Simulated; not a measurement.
**What other settings do to the phonons of Ac (Fm-3m, 1 atom in the cell)**

Wanted: the effect of changed and faulty phonon settings on Ac (Fm-3m, 1 atom in the cell).

Main program and level: unnamed code; DFT PBEsol, scalar-relativistic, plane waves, PAW.

## (1) Starting point

It takes space group Fm-3m (No. 225, cubic). Conventional cell: a = 5.311 Å, b = 5.311 Å, c = 5.311 Å, α = 90.00°, β = 90.00°, γ = 90.00°. Ac has 12 Ac at 3.76 Å nearest.

Structure file:

```cif
data_structure
_symmetry_space_group_name_H-M 'P 1'
_symmetry_Int_Tables_number 1
_cell_length_a 3.7554
_cell_length_b 3.7554
_cell_length_c 3.7554
_cell_angle_alpha 60.000
_cell_angle_beta 60.000
_cell_angle_gamma 60.000
_cell_volume 37.45
loop_
_atom_site_label
_atom_site_type_symbol
_atom_site_fract_x
_atom_site_fract_y
_atom_site_fract_z
_atom_site_occupancy
Ac1 Ac 0.00000 0.00000 0.00000 1
```

## (2) Response at finite wavevector

Stability and thermal properties need the whole zone. Linear response on a 4×4×4 q mesh gives force constants as far as a supercell of that size would.

The input, input.yaml:

```yaml
crystal:
  lattice:
    - [0.0, 2.6555, 2.6555]
    - [2.6555, 0.0, 2.6555]
    - [2.6555, 2.6555, 0.0]
  atoms:
    - { symbol: Ac, position: [0.0, 0.0, 0.0] }
kpoints:
  mp_grid: { grid: [16, 16, 16] }
hamiltonian:
  xc: pbesol
scf:
  occupations: { method: methfessel_paxton, width: 0.2 }
output:
  eigenvalues: true
phonons:
  method: dfpt
  qmesh: [4, 4, 4]
  temperatures: { t_max: 400, t_step: 50 }
  qpath:
    path:
      - [[0.0, 0.0, 0.0], [0.5, 0.0, 0.5], [0.625, 0.25, 0.625]]
      - [[0.375, 0.375, 0.75], [0.0, 0.0, 0.0], [0.5, 0.5, 0.5], [0.5, 0.25, 0.75], [0.5, 0.0, 0.5]]
    npoints: 10
```

On the command line:

```
> dft run input.yaml --threads 4 --pin off --max-ram 16384MiB --backend cpu --events-out ev --progress --plain --runs-dir out
```

Numbers of over 12 decimals in the logs are rounded to 6 here.

The log of the run:

```text
Engine: dft, aarch64-unknown-linux-gnu
Pseudopotentials: kind: paw
Pseudopotential: Ac, paw, valence charge 21, recommended cutoff 590 eV (normal), Ac.paw
Functional definition: PBEsol
  exchange = pbesol_x
  correlation = pbesol_c
Crystal: 1 atoms, lattice volume = 37.451 Å³
Basis set: ecut = 590 eV, 1243 PW (Γ), exchange–correlation on 72×72×72 points (8 copies of the dense FFT grid, shifted against one another)
Bands: 15, of which v1, the nominal top of the filled ones, is band 11 counted from 1 (10 counted from 0)
Symmetry: 48 space group operations
k-points: 145 of 4096
Non-local potential: Ac, projectors of the file, l = 0: 3, l = 1: 3, l = 2: 3, l = 3: 3
PAW form: soft (Blöchl's): semilocal exchange-correlation on the pseudo side does not see the compensation charge
PAW frozen core: Ac, regenerated for the run's functional, and the local potential with it (the file was generated under x = pbe(κ = 0.804, μ = 0.219515), c = pbe(β = 0.066725))
PAW one-centre angular grid: Ac, 590 points (default); XC on 64 Gauss nodes
Initial density: superposition of atomic densities (chi_scale 0.1, normalization cell)
Initial wavefunctions: pseudopotential atomic-orbital guess
Functional: x = pbesol(κ = 0.804, μ = 0.123457), c = pbesol(β = 0.046)
SCF iter   1: F=—  HF=-15858.367716 eV  |F-HF|=—  |Δ(HF+E_count)|=         —  Δρ=1.24e-2  dr2=8.68e-2  ethr=3.10e-3  ⟨swp⟩=7.6  Hψ=14112  notcnv=0
preconditioner: auto → Kerker (q_TF=auto, 2.478 Å⁻¹)  [metal: Δε(μ)=0.057 eV  Ē_g=13.113 eV  σ=0.200 eV  W_gap=0.23  n_scr=14 (ndim 8)  ℏωp=18.2 eV  f_vac=0.000  D(μ)=1.76/eV (n_scr^D=14)]
SCF iter   2: F=—  HF=-15858.343225 eV  |F-HF|=—  |Δ(HF+E_count)|=   2.45e-2  S|Δr|=    0.00e0  Δρ=7.59e-3  dr2=3.48e-2  ethr=4.13e-4  ⟨swp⟩=1.8  Hψ=3545  notcnv=0  defer=9
SCF iter   3: F=—  HF=-15858.327477 eV  |F-HF|=—  |Δ(HF+E_count)|=   1.57e-2  S|Δr|=    0.00e0  Δρ=1.39e-3  dr2=5.35e-4  ethr=1.66e-4  ⟨swp⟩=2.0  Hψ=3564  notcnv=0  defer=9
SCF iter   4: F=—  HF=-15858.327371 eV  |F-HF|=—  |Δ(HF+E_count)|=   1.06e-4  S|Δr|=    0.00e0  Δρ=3.40e-4  dr2=2.16e-5  ethr=2.55e-6  ⟨swp⟩=2.4  Hψ=3511  notcnv=0  defer=9
SCF iter   5: F=—  HF=-15858.327372 eV  |F-HF|=—  |Δ(HF+E_count)|=   1.41e-6  S|Δr|=    0.00e0  Δρ=7.28e-5  dr2=1.09e-6  ethr=1.03e-7  ⟨swp⟩=3.0  Hψ=3942  notcnv=0  defer=9
SCF iter   6: F=—  HF=-15858.327369 eV  |F-HF|=—  |Δ(HF+E_count)|=   3.32e-6  S|Δr|=    0.00e0  Δρ=1.14e-5  dr2=2.59e-8  ethr=5.18e-9  ⟨swp⟩=2.0  Hψ=3695  notcnv=0  defer=9
SCF iter   7: F=—  HF=-15858.327369 eV  |F-HF|=—  |Δ(HF+E_count)|=   3.59e-9  S|Δr|=    0.00e0  Δρ=2.45e-6  dr2=1.17e-9  ethr=1.23e-10  ⟨swp⟩=3.0  Hψ=3820  notcnv=0  defer=9
SCF iter   8: F=—  HF=-15858.327369 eV  |F-HF|=—  |Δ(HF+E_count)|=  1.93e-10  S|Δr|=    0.00e0  Δρ=5.44e-7  dr2=4.33e-11  ethr=5.57e-12  ⟨swp⟩=2.5  Hψ=3687  notcnv=0  defer=9
SCF iter   9: F=-15858.327369 eV  HF=-15858.327369 eV  |F-HF|=5.46e-12  |Δ(HF+E_count)|=  1.27e-11  S|Δr|=    0.00e0  Δρ=5.48e-8  dr2=9.54e-13  ethr=1.00e-12  ⟨swp⟩=7.5  Hψ=12679  notcnv=0
SCF 1 converged in 9 iterations: F = -15858.327369 eV  dr2 = 9.54e-13
  greatest PAW one-centre occupation: 0.994 electrons in one spin orbital (limit 2), on the Ac atom at site 0 (counted from 0), in its partial waves of l = 2
NSCF: frozen V_eff on 145 k-points
NSCF: frozen V_eff on 349 k-points
DFPT response loops at q = (0, 0, 0) (fractional): preconditioner auto → Kerker (q_TF=auto, 2.478 Å⁻¹) (partly filled bands, converged f_vac=0.000); β = 1.00, the filter's whole step (`scf.mixing.beta` (0.50) is not read by the response loops under this deck's `scf.mixing.preconditioner`; to damp them name `kerker` or `kerker_dos`, under which they read `scf.mixing.beta`, and type it under 1.00, their step now; both keys bind the ground state too); Broyden in place of MSR1
NSCF: frozen V_eff on 4352 k-points
DFPT response loops at q = (0, 0, 0.25) (fractional): mixed as the last ones told, above
NSCF: frozen V_eff on 2196 k-points
DFPT response loops at q = (0, 0, -0.5) (fractional): mixed as the last ones told, above
NSCF: frozen V_eff on 2320 k-points
DFPT response loops at q = (0, 0.25, 0.25) (fractional): mixed as the last ones told, above
NSCF: frozen V_eff on 8192 k-points
DFPT response loops at q = (0, 0.25, -0.5) (fractional): mixed as the last ones told, above
NSCF: frozen V_eff on 4352 k-points
DFPT response loops at q = (0, 0.25, -0.25) (fractional): mixed as the last ones told, above
NSCF: frozen V_eff on 1242 k-points
DFPT response loops at q = (0, -0.5, -0.5) (fractional): mixed as the last ones told, above
NSCF: frozen V_eff on 2320 k-points
DFPT response loops at q = (0.25, -0.5, -0.25) (fractional): mixed as the last ones told, above
SCF converged after 9 iterations
Stability not checked: this state was not tested for a lower state beside it, because cold or Methfessel-Paxton smearing, or corrected tetrahedra, fill the levels in a way that the test cannot read (fill_not_monotonic; see scf.lower_state_search)
Free energy (F): -15858.327369 eV
Harris-Foulkes:  -15858.327369 eV  (|F-HF|=5.46e-12)
Internal energy: -15858.325709 eV  (E = F + TS)
E sigma→0 (E₀):  -15858.326954 eV
Entropy (-TS):   -0.001660 eV (-1.660 meV/atom)
Fermi energy:    15.352398 eV
--- Per-component energies (eV) ---
  E_band       = -584.438815
  E_kinetic    = 398.751207
  E_local      = -3158.863175  (includes V_loc(G=0)·N_el)
  E_nonlocal   = 634.479543
  E_hartree    = 1101.704344
  E_xc         = -614.252972
  E_vxc        = -224.555581  (∫ρ·V_xc dr)
  E_paw        = -11479.374857  (= ΣΔE_a)
  E_vpaw       = -437.660328  (= ΣTr[D̂ρ^β])
  E_aug_tail   = 0.000800  (compensation charges beyond the density's cutoff)
  E_ewald      = -2741.008407
  E_core_change = 0.237809  (= ΣΔE_core)
  E_smearing   = -0.001660  (= −TS)
  E_closure    = -0.000000  (closes the sum)
  Σ components = -15858.327369   (vs F -15858.327369, Δ=0.00e0)
--- Band table (eV; the first three rows and the last of 145) ---
  k-point 0: bands = [... 7 lower, 1.3029, 1.3029, 11.0435, 17.0334, 17.0334, 17.0334, 17.7601, 19.4624]
  k-point 1: bands = [... 7 lower, 1.2917, 1.2917, 11.2093, 16.6558, 17.0792, 17.0792, 18.2012, 19.2528]
  k-point 2: bands = [... 7 lower, 1.2598, 1.2598, 11.6551, 16.1898, 17.1898, 17.1898, 18.7334, 18.9286]
  k-point 144: bands = [... 7 lower, -0.1600, 0.4421, 14.4432, 16.0433, 16.0433, 17.0331, 19.9982, 19.9982]
--- Phonons (Γ-DFPT): 1 representative perturbation + reference (Σ response iterations 3) ---
  ASR residual: 1.154e-4 → 0.000e0 eV/Å²; symmetrization residual: 6.548e-11 eV/Å²
  ASR residual per site (eV/Å²): 1.15e-4
  Γ frequencies (cm⁻¹): 0.00 0.00 0.00
--- Phonons (arbitrary-q DFPT): 8 irreducible q on the 4×4×4 mesh ---
  q = [0.0000, 0.0000, 0.0000] (star 1, of the zone-centre solve; hermiticity 1.29e-8, symmetrization 5.67e-7): -0.00 0.00 0.00
  q = [0.0000, 0.0000, 0.2500] (star 8, 1 solved perturbation on 2176 of 4096 k-point pairs; hermiticity 8.36e-13, symmetrization 3.51e-11): 32.11 32.11 65.50
  q = [0.0000, 0.0000, -0.5000] (star 4, 1 solved perturbation on 1098 of 4096 k-point pairs; hermiticity 6.21e-13, symmetrization 1.71e-11): 23.21 23.21 82.56
  q = [0.0000, 0.2500, 0.2500] (star 6, 2 solved perturbations in 1808 linear systems a pass and spin channel, the states on 1160 of 4096 k-point pairs; hermiticity 1.18e-12, symmetrization 2.02e-12): 50.45 50.45 55.97
  q = [0.0000, 0.2500, -0.5000] (star 24, 2 solved perturbations in 6272 linear systems a pass and spin channel, the states on 4096 of 4096 k-point pairs; hermiticity 1.60e-6, symmetrization 2.18e-11): 45.57 58.55 71.25
  q = [0.0000, 0.2500, -0.2500] (star 12, 2 solved perturbations in 3336 linear systems a pass and spin channel, the states on 2176 of 4096 k-point pairs; hermiticity 3.81e-13, symmetrization 9.43e-12): 42.12 62.37 68.18
  q = [0.0000, -0.5000, -0.5000] (star 3, 2 solved perturbations in 970 linear systems a pass and spin channel, the states on 621 of 4096 k-point pairs; hermiticity 5.58e-13, symmetrization 1.38e-12): 61.74 61.74 97.76
  q = [0.2500, -0.5000, -0.2500] (star 6, 2 solved perturbations in 1749 linear systems a pass and spin channel, the states on 1160 of 4096 k-point pairs; hermiticity 8.13e-13, symmetrization 9.11e-12): 60.93 61.87 61.87
  sum rule: each row above includes the acoustic sum rule's correction from the zone centre's row sums; it moved no ω² by more than (0.37 cm⁻¹)²
  mesh force constants: q→R imaginary residual 0.00e0; ASR residual 1.154e-4 → 0.000e0 eV/Å²; symmetrization residual 8.882e-16 eV/Å²
  interpolated dispersion: 62 rows × 3 modes
  density of states and harmonic sums: on the 20×20×20 q-mesh, interpolated from the force constants of a 4×4×4 supercell (no non-analytic term)
  largest difference from the sums on the solved wave vectors: F 3.59e-3 eV, S 1.30e-5 and C_V 4.01e-6 eV/K
  zero-point energy: 0.010288 eV/cell   skipped modes (ω ≤ 0): 3   left out of the sums: 1.25e-4 of the cell's modes: C_V's classical limit lies that fraction below 3 k_B per atom; for a crystal, a wire or a layer, F and S can be off by more, and a phonons.interpolated_qmesh denser along its periods is the remedy for the sampling
```

Elapsed: 6 min, on 4 threads of Arm Neoverse V2, shared host; peak memory 8.1 GiB.

This step gave:

* volume per atom: 37.45 Å³
* gap on the k-mesh: 0 eV
* sum-rule residual before enforcement: 1.15e-4 eV/Å²
* lowest frequency on the path: 0 cm⁻¹
* highest frequency on the path or at a solved wavevector: 97.8 cm⁻¹
* mean frequency: 55.3 cm⁻¹
* Debye temperature (second moment): 106 K
* logarithmic mean frequency: 53.1 cm⁻¹
* lowest mode on the q mesh (acoustic modes at Γ apart): 23.21 cm⁻¹
* zero-point energy per atom: 10.29 meV
* heat capacity at 300 K: 24.78 J/(mol atoms K)
* vibrational entropy at 300 K: 59.13 J/(mol atoms K)

Frequencies (cm⁻¹) solved at each irreducible wavevector; negative means imaginary. Frequencies by wavevector, by row:

| q in reciprocal lattice units | star | mode 1 | mode 2 | mode 3 |
| --- | --- | --- | --- | --- |
| 0 0 0 | 1 | 0 | 0 | 0 |
| 0 0 0.25 | 8 | 32.1 | 32.1 | 65.5 |
| 0 0 -0.5 | 4 | 23.2 | 23.2 | 82.6 |
| 0 0.25 0.25 | 6 | 50.5 | 50.5 | 56 |
| 0 0.25 -0.5 | 24 | 45.6 | 58.5 | 71.2 |
| 0 0.25 -0.25 | 12 | 42.1 | 62.4 | 68.2 |
| 0 -0.5 -0.5 | 3 | 61.7 | 61.7 | 97.8 |
| 0.25 -0.5 -0.25 | 6 | 60.9 | 61.9 | 61.9 |

Symmetry leaves 8 wavevectors to solve. The lowest mode among them, the acoustic zeros apart, lies at q = (0, 0, -0.5) and is real, 23.2 cm⁻¹.

## (3) Test: a typed displacement of 0.002 Å

The change under test: a typed displacement of 0.002 Å. A short step drowns in force noise and a long one picks up anharmonic terms. Against the base run the input also has finite displacements, to which this key belongs, in place of linear response, in a 2×2×2 supercell.

input.yaml, as its differences from that of step 2:

```diff
@@ -16,4 +16,4 @@
 phonons:
-  method: dfpt
-  qmesh: [4, 4, 4]
+  method: fd
+  supercell: [2, 2, 2]
   temperatures: { t_max: 400, t_step: 50 }
@@ -24 +24,2 @@
     npoints: 10
+  amplitude: 0.002
```

The log of the run:

```text
[...]
Crystal: 8 atoms, lattice volume = 299.612 Å³
Basis set: ecut = 590 eV, 9721 PW (Γ), exchange–correlation on 144×144×144 points (8 copies of the dense FFT grid, shifted against one another)
Bands: 106, of which v1, the nominal top of the filled ones, is band 84 counted from 1 (83 counted from 0)
Symmetry: 384 space group operations
k-points: 29 of 512
[...]
SCF iter   1: F=—  HF=-126866.618953 eV  |F-HF|=—  |Δ(HF+E_count)|=         —  Δρ=5.43e-8  dr2=7.78e-12  ethr=1.00e-12  ⟨swp⟩=3.0  Hψ=7808  notcnv=0
[...]
SCF iter   2: F=-126866.618953 eV  HF=-126866.618953 eV  |F-HF|=2.91e-11  |Δ(HF+E_count)|=  1.46e-11  S|Δr|=    0.00e0  Δρ=3.55e-8  dr2=3.60e-12  ethr=1.00e-12  ⟨swp⟩=3.0  Hψ=7309  notcnv=0
SCF 1 converged in 2 iterations: F = -126866.618953 eV  dr2 = 3.60e-12
[...]
Symmetry: 8 space group operations
k-points: 59 of 512 (time reversal used)
iter 1 solved again at ethr=1.56e-8 eV; its pass at ethr=3.10e-3 eV (dr2=2.62e-5 eV) is discarded
[...]
SCF iter   7: F=-126866.618948 eV  HF=-126866.618948 eV  |F-HF|=1.46e-11  |Δ(HF+E_count)|=  1.46e-11  S|Δr|=    0.00e0  Δρ=1.52e-8  dr2=5.43e-13  ethr=1.00e-12  ⟨swp⟩=7.1  Hψ=27269  notcnv=0
SCF 2 converged in 7 iterations: F = -126866.618948 eV  dr2 = 5.43e-13
[...]
SCF converged after 2 iterations
[...]
Free energy (F): -126866.618953 eV
[...]
Internal energy: -126866.605673 eV  (E = F + TS)
E sigma→0 (E₀):  -126866.615633 eV
Entropy (-TS):   -0.013280 eV (-1.660 meV/atom)
Fermi energy:    15.352398 eV
[...]
--- Band table (eV; the first three rows and the last of 29) ---
  k-point 0: bands = [... 80 lower, 13.6170, 13.6170, 13.6170, 16.7345, 16.7345, 16.7345, 16.7345, 16.7345, ... 18 higher]
  k-point 1: bands = [... 80 lower, 13.7217, 13.7217, 13.7217, 16.3120, 16.3120, 16.3120, 16.6558, 16.7746, ... 18 higher]
  k-point 2: bands = [... 80 lower, 14.0563, 14.0563, 14.0563, 15.7441, 15.7441, 15.7441, 16.1898, 16.8890, ... 18 higher]
  k-point 28: bands = [... 80 lower, 15.0617, 15.0617, 15.0617, 15.0617, 15.5481, 15.5481, 15.5481, 15.5481, ... 18 higher]
--- Phonons: 1 displaced member + reference (amplitude 0.002 Å, Σ member SCF iterations 7) ---
  symmetry images taken by strict's conditions (phonons.symmetry_images: auto; settled by no image being taken that strict refuses)
  ASR residual: 1.791e-5 → 0.000e0 eV/Å²; symmetrization residual: 1.776e-15 eV/Å²
  largest component of a force at the reference: 2.7e-28 eV/Å
  ASR residual per site (eV/Å²): 1.79e-5
  Γ frequencies (cm⁻¹): 0.00 0.00 0.00
[...]
```

The job ended after 71 s (4 threads; peak memory 3.5 GiB; 4.7 min of CPU time).

This step gave:

* atoms in the supercell: 8
* sum-rule residual before enforcement: 1.79e-5 eV/Å²
* mean frequency: 55 cm⁻¹
* Debye temperature (second moment): 109 K
* logarithmic mean frequency: 50.1 cm⁻¹
* zero-point energy per atom: 10.23 meV
* vibrational entropy at 300 K: 60.57 J/(mol atoms K)

With no gap, or one that is small against the smearing, the frequencies hang on the k mesh and the smearing, most of all near Kohn anomalies.

## (4) Test: Methfessel-Paxton smearing 0.05 eV

The change under test: Methfessel-Paxton smearing 0.05 eV. Smearing changes how the states near the Fermi level or the gap screen a displacement. Against the base run the input also has a 2×2×2 q mesh.

input.yaml, the sections that differ from step 3:

```yaml
scf:
  occupations: { method: methfessel_paxton, width: 0.05 }
phonons:
  method: dfpt
  qmesh: [2, 2, 2]
  temperatures: { t_max: 400, t_step: 50 }
  qpath:
    path:
      - [[0.0, 0.0, 0.0], [0.5, 0.0, 0.5], [0.625, 0.25, 0.625]]
      - [[0.375, 0.375, 0.75], [0.0, 0.0, 0.0], [0.5, 0.5, 0.5], [0.5, 0.25, 0.75], [0.5, 0.0, 0.5]]
    npoints: 10
# crystal, kpoints, hamiltonian, output: as in step 3
```

The log of the run:

```text
[...]
Crystal: 1 atoms, lattice volume = 37.451 Å³
Basis set: ecut = 590 eV, 1243 PW (Γ), exchange–correlation on 72×72×72 points (8 copies of the dense FFT grid, shifted against one another)
Bands: 15, of which v1, the nominal top of the filled ones, is band 11 counted from 1 (10 counted from 0)
[... 1 set-up line as in the run before ...]
k-points: 145 of 4096
[...]
SCF iter   1: F=—  HF=-15858.368214 eV  |F-HF|=—  |Δ(HF+E_count)|=         —  Δρ=1.24e-2  dr2=8.68e-2  ethr=3.10e-3  ⟨swp⟩=8.4  Hψ=15196  notcnv=0
[...]
SCF iter   9: F=-15858.327880 eV  HF=-15858.327880 eV  |F-HF|=0.00e0  |Δ(HF+E_count)|=  1.82e-11  S|Δr|=    0.00e0  Δρ=7.11e-8  dr2=1.02e-12  ethr=1.00e-12  ⟨swp⟩=8.3  Hψ=11350  notcnv=0
SCF 1 converged in 9 iterations: F = -15858.327880 eV  dr2 = 1.02e-12
[...]
NSCF: frozen V_eff on 145 k-points
[...]
SCF converged after 9 iterations
[...]
Free energy (F): -15858.327880 eV
[...]
Internal energy: -15858.328401 eV  (E = F + TS)
E sigma→0 (E₀):  -15858.328010 eV
Entropy (-TS):   0.000521 eV (0.521 meV/atom)
Fermi energy:    15.358626 eV
[...]
--- Band table (eV; the first three rows and the last of 145) ---
  k-point 0: bands = [... 7 lower, 1.3026, 1.3026, 11.0435, 17.0332, 17.0332, 17.0332, 17.7596, 19.4622]
  k-point 1: bands = [... 7 lower, 1.2913, 1.2913, 11.2094, 16.6555, 17.0790, 17.0790, 18.2008, 19.2527]
  k-point 2: bands = [... 7 lower, 1.2595, 1.2595, 11.6551, 16.1895, 17.1896, 17.1896, 18.7331, 18.9285]
  k-point 144: bands = [... 7 lower, -0.1604, 0.4418, 14.4435, 16.0430, 16.0430, 17.0331, 19.9979, 19.9979]
[...]
ASR residual: 2.026e-4 → 0.000e0 eV/Å²; symmetrization residual: 2.280e-10 eV/Å²
  ASR residual per site (eV/Å²): 2.03e-4
  Γ frequencies (cm⁻¹): 0.00 0.00 0.00
--- Phonons (arbitrary-q DFPT): 3 irreducible q on the 2×2×2 mesh ---
[...]
interpolated dispersion: 62 rows × 3 modes
[...]
```

It took 52 s on 4 threads; peak memory 2.6 GiB; 3.4 min of CPU time.

This step gave:

* sum-rule residual before enforcement: 2.03e-4 eV/Å²
* highest frequency on the path or at a solved wavevector: 95.84 cm⁻¹
* mean frequency: 57.3 cm⁻¹
* Debye temperature (second moment): 112 K
* logarithmic mean frequency: 53.4 cm⁻¹
* lowest mode on the q mesh (acoustic modes at Γ apart): 32.08 cm⁻¹
* zero-point energy per atom: 10.66 meV
* heat capacity at 300 K: 24.77 J/(mol atoms K)
* vibrational entropy at 300 K: 58.98 J/(mol atoms K)

Frequencies (cm⁻¹) solved at each irreducible wavevector; negative means imaginary. Frequencies by wavevector, by row:

| q in reciprocal lattice units | star | mode 1 | mode 2 | mode 3 |
| --- | --- | --- | --- | --- |
| 0 0 0 | 1 | 0 | 0 | 0 |
| 0 0 -0.5 | 4 | 32.1 | 32.1 | 84.4 |
| 0 -0.5 -0.5 | 3 | 62.5 | 62.5 | 95.8 |

With Methfessel-Paxton smearing 0.05 eV the modes at the wavevectors that both meshes hold move by up to 8.9 cm⁻¹.

## (5) What came out

```yaml
highest_frequency_base_4x4x4: 97.8 cm⁻¹
highest_frequency_a_typed_displacement_of_0p002_a_2x2x2: 97.8 cm⁻¹
highest_frequency_methfessel_paxton_smearing_0p05_ev_2x2x2: 95.8 cm⁻¹
```

With Methfessel-Paxton smearing 0.05 eV the modes at the wavevectors that both meshes hold move by up to 8.9 cm⁻¹. The volume was held at that of the database entry and not relaxed, so the modes belong to a cell under 3.81 GPa at this level. With no gap, or one that is small against the smearing, the frequencies hang on the k mesh and the smearing, most of all near Kohn anomalies. Spin-orbit coupling is left out, which can matter for the heavy elements here. These are harmonic frequencies at zero temperature: anharmonic shifts, linewidths and thermal expansion are left out.

[Logs are printed without paths, hosts, clocks, repeated set-up lines and the standing remarks that a program may print on its own settings, such as how far it seeks lower states.]

[Hosts, paths, dates, database ids (printed as entryN), source tags and the programs' standing remarks are cut or masked in the printed files.]
